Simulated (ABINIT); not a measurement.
An input for ABINIT 10.8.3.22 (patched build) (GaP (F-43m)):

```
acell 3*1.0 Angstrom
rprim 
  0.000000000000 2.725250000000 2.725250000000
  2.725250000000 0.000000000000 2.725250000000
  2.725250000000 2.725250000000 0.000000000000
ntypat 2
znucl 31 15
natom 2
typat 1 2
xred 
  0.000000000000 0.000000000000 0.000000000000
  0.250000000000 0.250000000000 0.250000000000
pp_dirpath "pseudos"
pseudos "Ga.upf, P.upf"
ecut 36
ngkpt 4 4 4
nshiftk 1
shiftk 0 0 0
kptopt 1
chksymbreak 0
istwfk *1
occopt 1
irdwfk 1
optdriver 3
nband 51
ecuteps 4.5
inclvkb 2
awtr 1
symchi 1
gwcalctyp 2
nfreqre 6
freqremax 40 eV
nfreqim 3
spmeth 1
nomegasf 120
indata_prefix "in"
outdata_prefix "out"
tmpdata_prefix "tmp"
```

```sh
abinit run.abi > log
```

How long will it take on 1 MPI rank of Arm Neoverse V1, shared host, and how much memory?

It took 34 s; on shared hardware allow 17 s to 69 s. Peak host memory was 0.24 GiB.

[Paths, hosts, dates, memory and timing lines, banners, echoed tables and standing remarks are left out of the program output.]

[Logs are printed without paths, hosts, clocks, repeated set-up lines and the standing remarks that a program may print on its own settings, such as how far it seeks lower states.]

[Runs of the session that timed out or met a known fault of the program may be left out.]

[Hosts, paths, dates, database ids (printed as entryN), source tags and the programs' standing remarks are cut or masked in the printed files.]

[G0W0 gaps are taken among the corrected bands and points alone; a level outside them can change the order at an edge.]

[Where the unnamed code stands beside ABINIT at settings called matched, ABINIT's density can come from a denser mesh and the files from another edition; pairs whose starting gaps differed by over 0.03 eV were left out, so agreement reads better than it is.]
